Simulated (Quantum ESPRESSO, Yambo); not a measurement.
# A GW chain in Yambo: TePb (Fm-3m), part 2 of 3

How does a plane-wave GW calculation on TePb (Fm-3m) run from the first input to the gap?

Quantum ESPRESSO 7.5 and Yambo 5.3.0; PBE and many-body steps on it, plane waves. Known limits of the many-body steps: not at the basis limit; exchange with frozen shells missing; no spin-orbit coupling; coarse k mesh.

So far. Step 2 (Ground state): The gap is direct, at (0.000, 0.000, -0.500). Step 3 (Bands along the symmetry lines): The gap is 0.736 eV, as in the run before at this level.

## 4. Empty states on the mesh, 4×4×4 mesh, 168 bands

Level of this step: DFT, PBE, plane waves, norm-conserving pseudopotentials (Quantum ESPRESSO).

The sums over transitions need many empty states on a uniform mesh; this step solves for them.

Contents of pw.in:

```
&control
  calculation = 'nscf'
  prefix = 'x'
  outdir = 'o'
  pseudo_dir = 'pseudo'
/
&system
  ibrav = 0
  nat = 2
  ntyp = 2
  ecutwfc = 68.0
  nbnd = 168
  force_symmorphic = .true.
/
&electrons
  conv_thr = 1e-9
  electron_maxstep = 80
  diago_full_acc = .true.
  diago_thr_init = 5e-6
/
ATOMIC_SPECIES
  Te 127.6 Te.upf
  Pb 207.2 Pb.upf
CELL_PARAMETERS angstrom
  -0.0000000000 3.2310000000 3.2310000000
  3.2310000000 0.0000000000 3.2310000000
  3.2310000000 3.2310000000 0.0000000000
ATOMIC_POSITIONS crystal
  Te 0.5000000000 0.5000000000 0.5000000000
  Pb 0.0000000000 0.0000000000 0.0000000000
K_POINTS automatic
  4 4 4 0 0 0
```

On the command line:

```bash
OMP_NUM_THREADS=1 mpirun -n 4 pw.x -nk 4 -in pw.in > pw.out
```

The log of the run:

```text
[banner, memory and clock lines left out]
Program PWSCF v.7.5 starts

     Atomic positions and unit cell read from directory:
     o/x.save/

     Message from routine setup:
     using ibrav=0 with symmetry is DISCOURAGED, use correct ibrav instead

     G-vector sticks info

     bravais-lattice index     =            0
     lattice parameter (alat)  =       8.6348  a.u.
     unit-cell volume          =     455.2369 (a.u.)^3
     number of atoms/cell      =            2
     number of atomic types    =            2
     number of electrons       =        30.00
     number of Kohn-Sham states=          168
     kinetic-energy cutoff     =      68.0000  Ry
     charge density cutoff     =     272.0000  Ry
     Exchange-correlation= PBE
                           (   1   4   3   4   0   0   0)

     celldm(1)=   8.634771  celldm(2)=   0.000000  celldm(3)=   0.000000
     celldm(4)=   0.000000  celldm(5)=   0.000000  celldm(6)=   0.000000

     crystal axes: (cart. coord. in units of alat)
               a(1) = (  -0.000000   0.707107   0.707107 )
               a(2) = (   0.707107   0.000000   0.707107 )
               a(3) = (   0.707107   0.707107   0.000000 )

     reciprocal axes: (cart. coord. in units 2 pi/alat)
               b(1) = ( -0.707107  0.707107  0.707107 )
               b(2) = (  0.707107 -0.707107  0.707107 )
               b(3) = (  0.707107  0.707107 -0.707107 )
     Pseudo is Norm-conserving + core correction, Zval = 16.0
     Generated using ONCVPSP code by D. R. Hamann
     Using radial grid of 1294 points,  6 beta functions with:
     Pseudo is Norm-conserving + core correction, Zval = 14.0
     Generated using ONCVPSP code by D. R. Hamann
     Using radial grid of 1678 points,  6 beta functions with:
     Te               16.00   127.60000     Te( 1.00)
     Pb               14.00   207.20000     Pb( 1.00)

     48 Sym. Ops., with inversion, found

   Cartesian axes

     site n.     atom                  positions (alat units)
         1        Te     tau(   1) = (   0.7071068   0.7071068   0.7071068  )
         2        Pb     tau(   2) = (   0.0000000   0.0000000   0.0000000  )

     number of k points=     8
                       cart. coord. in units 2pi/alat
        k(    1) = (   0.0000000   0.0000000   0.0000000), wk =   0.0312500
        k(    2) = (   0.1767767   0.1767767  -0.1767767), wk =   0.2500000
        k(    3) = (  -0.3535534  -0.3535534   0.3535534), wk =   0.1250000
[...]
k(    7) = (  -0.7071068   0.0000000   0.0000000), wk =   0.0937500
        k(    8) = (  -0.7071068   0.3535534   0.0000000), wk =   0.1875000

     Dense  grid:    34429 G-vectors     FFT dimensions: (  45,  45,  45)

     The potential is recalculated from file :
     o/x.save/charge-density

     Starting wfcs are   18 randomized atomic wfcs +  150 random wfcs

     Band Structure Calculation

     End of band structure calculation

          k = 0.0000 0.0000 0.0000 (  4285 PWs)   bands (ev):

   -27.1668 -27.1668 -27.1621 -27.1621 -27.1621  -7.6806  -7.6806  -7.6736
    -7.6736  -7.6736  -2.9887   3.4271   7.6943   7.6943   7.6943  13.1352
    13.1352  13.1352  14.8595  14.8595  14.8595  16.5177  16.6315  17.0934
[...]
[... 9 further rows ...]
[...]
k = 0.1768 0.1768-0.1768 (  4321 PWs)   bands (ev):

[...]
[... 9 further rows ...]
[...]
k =-0.3536-0.3536 0.3536 (  4338 PWs)   bands (ev):

[...]
[... 9 further rows ...]
    94.3301  94.3301  94.3957  95.3566  95.3972  96.4800  96.4800  96.5565
    96.5565  97.1484  97.4865  97.4865  97.6954  97.6954 100.3115 101.8889

          k = 0.3536 0.0000 0.0000 (  4336 PWs)   bands (ev):

     [... further k-points ...]

     highest occupied, lowest unoccupied level (ev):     9.0348    9.7706

     XML data file, pseudopotentials, collected wavefunctions
```

The job ended after 11 s (4 MPI ranks of Arm Neoverse V2, shared host; peak memory 0.45 GiB).

This step gave:

```
gap                                                           : 0.7358 eV
k of the valence top                                          : 0, 0, -0.5
k of the conduction bottom                                    : 0, 0, -0.5
least direct gap                                              : 0.7358 eV
k points computed                                             : 8
lowest point of the top converged band, above the valence top : 90.0576 eV
```

On this mesh the gap is 0.736 eV.

## 5. Conversion and set-up

This step: Yambo 5.3.0; conversion and set-up on PBE, plane waves, norm-conserving pseudopotentials.

The states are converted to the many-body program's format and the q mesh is built.

On the command line:

```bash
(cd o/x.save; p2y > p2y.log; mv SAVE ../..); yambo > setup.log
```

The log of the run:

```text
 Yambo, version 5.3.0

 [02] CORE Variables Setup
 =========================

  [02.01] Unit cells
  ==================

  Cell kind             :  FCC
  Atoms in the cell     :  Te  Pb
  number of Te atoms    :  1
  number of Pb atoms    :  1

  List of atomic masses
  Mass of Te    :  127.6000
  Mass of Pb    :  207.2000

  List of atomic coordinates    : [cc]
  Te1       :  6.105705  6.105705  6.105705  order 1
  Pb1       :  0.000000  0.000000  0.000000  order 2

  Alat factors          :  6.105705  6.105705  6.105705 [a.u.]
  Direct lattice volume :  455.2369 [a.u.]
  Direct lattice vectors:  A[ 1 ]  A[ 2 ]  A[ 3 ]
   A[ 1 ]: -0.000000  1.000000  1.000000  [iru]
  -0.000000  6.105705  6.105705  [cc]
   A[ 2 ]:  1.000000  0.000000  1.000000  [iru]
   6.105705  0.000000  6.105705  [cc]
   A[ 3 ]:  1.000000  1.000000  0.000000  [iru]
   6.105705  6.105705  0.000000  [cc]

  Recip. lattice volume :  0.544882 [a.u.]
  Recip. lattice vectors:  B[ 1 ]  B[ 2 ]  B[ 3 ]
   B[ 1 ]: -0.500000  0.500000  0.500000  [iku]
  -0.514534  0.514534  0.514534  [cc]
   B[ 2 ]:  0.500000 -0.500000  0.500000  [iku]
   0.514534 -0.514534  0.514534  [cc]
   B[ 3 ]:  0.500000  0.500000 -0.500000  [iku]
   0.514534  0.514534 -0.514534  [cc]

  [02.02] Symmetries
  ==================

  Inversion symmetry    : yes
  Spatial inversion     : yes
  Inversion index       :  25
  K-space Time-reversal : no
  Magnetic symmetries   : no
  Group table correct   : yes
  Symmetries units      :  [cc]

   [S  1]:   1.0000     -0.27062E-16 -0.27062E-16 -0.27062E-16   1.0000      0.27062E-16  0.27062E-16  0.27062E-16   1.0000
   [S  2]:  -1.0000      0.27062E-16 -0.27062E-16  0.27062E-16  -1.0000      0.27062E-16 -0.27062E-16 -0.27062E-16   1.0000
   [S  3]:  -1.0000     -0.27062E-16  0.27062E-16  0.27062E-16   1.0000     -0.27062E-16 -0.27062E-16  0.27062E-16  -1.0000
[...]
[... 36 further rows ...]
   [S 47]: -0.27062E-16   1.0000      0.27062E-16  0.27062E-16 -0.27062E-16  -1.0000       1.0000      0.27062E-16 -0.27062E-16
   [S 48]: -0.27062E-16  -1.0000     -0.27062E-16  0.27062E-16  0.27062E-16   1.0000       1.0000     -0.27062E-16  0.27062E-16

  [02.03] Reciprocal space
  ========================

  nG shells         :   344
  nG charge         :   34429
  nG WFs            :   5185
  nC WFs            :   4338
  G-vecs. in first 34 shells:  [ Number ]
     1    9   15   27   51   59   65   89  113
    137   169   181   229   259   283   307   331   339
    387   411   459   531   537   561   609   645   701
    725   749   821   869   893   941   965
  ...
  Shell energy in first 34 shells:  [ mHa ]
    0.00000      397.118      529.490      1058.98      1456.10      1588.47      2117.96      2515.08      2647.45
    3176.94      3574.06      4235.92      4633.04      4765.41      5294.90      5692.02      5824.39      6353.88
[...]
BZ  K-points                                      :   64

  K/Q-points units:
  rlu = crystal or reduced units; cc = cartesian coordinates; iku = interal k-units

  K [1]          [rlu]:  0.000000  0.000000  0.000000
         WF components:   4285
  K [2]          [rlu]:  0.48139E-18  0.48139E-18  0.25000
         WF components:   4321
  K [3]          [rlu]: -0.96278E-18 -0.96278E-18 -0.50000
         WF components:   4338
  K [4]          [rlu]:  0.72382E-17  0.25000      0.25000
         WF components:   4336
  K [5]          [rlu]:  0.23959E-16  0.25000     -0.50000
         WF components:   4311
  [... 2 further k-points ...]
  K [8]          [rlu]:  0.250000 -0.500000 -0.250000
         WF components:   4284

  [02.05] Energies & Occupations
  ==============================

  [X] === General ===
  [X] Electronic Temperature                        :  0.000000  0.000000 [eV K]
  [X] Bosonic    Temperature                        :  0.000000  0.000000 [eV K]
  [X] Finite Temperature mode                       : no
  [X] El. density                                   :  0.44471E+24 [cm-3]
  [X] Fermi Level                                   :  9.034842 [eV]

  [X] === Gaps and Widths ===
  [X] Conduction Band Min                           :  0.735770 [eV]
  [X] Valence Band Max                              :  0.000000 [eV]
  [X] Filled Bands                                  :  15
  [X] Empty Bands                                   :   16  168
  [X] Direct Gap                                    :  0.735770 [eV]
  [X] Direct Gap localized at k                     :  3
  [X] Indirect Gap                                  :  0.735770 [eV]
  [X] Indirect Gap between kpts                     :  3  3
  [X] Last valence band width                       :  2.796853 [eV]
  [X] 1st conduction band width                     :  3.364626 [eV]

  E @ K [1]:  [eV]
  -36.20163 -36.20163 -36.19691 -36.19691 -36.19691 -16.71541 -16.71541 -16.70849
  -16.70849 -16.70849 -12.02356  -5.60772  -1.34053  -1.34053  -1.34053   4.10040
   4.100397  4.100397  5.824607  5.824607  5.824607  7.482872  7.596667  8.058583
[...]
occ @ K [1]
[...]
E @ K [2]:  [eV]
[...]
occ @ K [2]
[...]
E @ K [3]:  [eV]
[...]
occ @ K [3]
[...]
E @ K [4]:  [eV]
[...]
occ @ K [4]
[...]
E @ K [5]:  [eV]
[...]
occ @ K [5]
[...]
[... 2 further k-points ...]
  E @ K [8]:  [eV]
[...]
occ @ K [8]
[...]
0.000000  0.000000  0.000000  0.000000  0.000000  0.000000  0.000000  0.000000
   0.000000  0.000000  0.000000  0.000000  0.000000  0.000000  0.000000  0.000000

 [03] Transferred momenta grid and indexing
 ==========================================

 IBZ Q-points                                      :   8
 BZ  Q-points                                      :   64

 K/Q-points units:
 rlu = crystal or reduced units; cc = cartesian coordinates; iku = interal k-units

 Q [1]          [rlu]:  0.000000  0.000000  0.000000
 Q [2]          [rlu]:  0.12654E-17  0.12654E-17  0.25000
 Q [3]          [rlu]: -0.25308E-17 -0.25308E-17 -0.50000
[...]
Q [7]          [rlu]: -0.14476E-16 -0.50000     -0.50000
 Q [8]          [rlu]:  0.250000 -0.500000 -0.250000

  [03.01] X indexes
  =================

   [03.01.01] Sigma indexes
   ========================

 [06] Game Over & Game summary
```

(Part 2 of 3 ends here.)

[Paths, hosts, dates, memory and timing lines, banners, echoed tables and standing remarks are left out of the program output.]

[Logs are printed without paths, hosts, clocks, repeated set-up lines and the standing remarks that a program may print on its own settings, such as how far it seeks lower states.]

[Runs of the session that timed out or met a known fault of the program may be left out.]

[Hosts, paths, dates, database ids (printed as entryN), source tags and the programs' standing remarks are cut or masked in the printed files.]
